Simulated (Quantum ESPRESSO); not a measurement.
Entries from a set of simulations; values are calculated unless marked as measured.

```
NaI (Fm-3m): modes at Γ and the response to a field
1.0
     0.00000    3.13154    3.13154
     3.13154    0.00000    3.13154
     3.13154    3.13154    0.00000
Na I
1 1
Direct
  0.00000 0.00000 0.00000
  0.50000 0.50000 0.50000
# method: DFT LDA, scalar-relativistic, plane waves, PseudoDojo norm-conserving pseudopotentials
# program: Quantum ESPRESSO 7.5
# settings of one run: cutoff 88 Ry, 6×6×6 k-mesh, fixed occupations, response threshold 1.00e-18, field response on, q point (0, 0, 0)
# notes: Left out of this account: PBE with PseudoDojo NC, since it is gradient-corrected and no frozen-mode check or second program bears its response out; PBEsol with PseudoDojo NC, since it is gradient-corrected and no frozen-mode check or second program bears its response out. What is said of the levels holds for those shown. These are harmonic frequencies at zero temperature: anharmonic shifts and linewidths and thermal expansion are left out. Spin-orbit coupling is left out, which can matter for the heavy elements here.
# space group after relaxation: Fm-3m
# volume per atom: 30.7 Å³
# gap on the k-mesh: 3.61 eV
# highest optical zone-centre mode (no LO-TO term): 130.2 cm⁻¹
# highest mode moved by the LO-TO term: 180.0 cm⁻¹
# mean high-frequency dielectric constant: 3.67
# largest Born charge in size (third of the trace): 1.18 e
# mean static dielectric constant: 7.01
# imaginary optical modes at the zone centre (no q mesh in this session): none
```

Wall times in the study that this comes from, which may hold more runs than are used here (LDA, NaI, 2 atoms, k-mesh 6×6×6), on shared hosts:

| program | run | cutoff | hardware | runs | wall time |
| --- | --- | --- | --- | --- | --- |
| Quantum ESPRESSO's pw.x | SCF | 88 Ry | 4 MPI ranks of Intel Xeon at 2.70GHz | 2 | 5 to 5.6 s each |
| Quantum ESPRESSO's pw.x | cell relaxation | 106 Ry | 4 MPI ranks of Intel Xeon at 2.70GHz | 1 | 49 s |
| Quantum ESPRESSO's ph.x | phonons by linear response | 88 Ry | 4 MPI ranks of Intel Xeon at 2.70GHz | 1 | 85 s |
| Quantum ESPRESSO's dynmat.x | zone-centre modes, IR and Raman | 88 Ry | 1 thread of Intel Xeon at 2.70GHz | 2 | 0.65 to 0.68 s each |

Each time is that of one step. Some steps read the files of earlier runs, which need not all be listed here.

[Host names and launcher messages were left out of these logs when they were recorded.]

[Logs are printed without paths, hosts, clocks, repeated set-up lines and the standing remarks that a program may print on its own settings, such as how far it seeks lower states.]

[Hosts, paths, dates, database ids (printed as entryN), source tags and the programs' standing remarks are cut or masked in the printed files.]
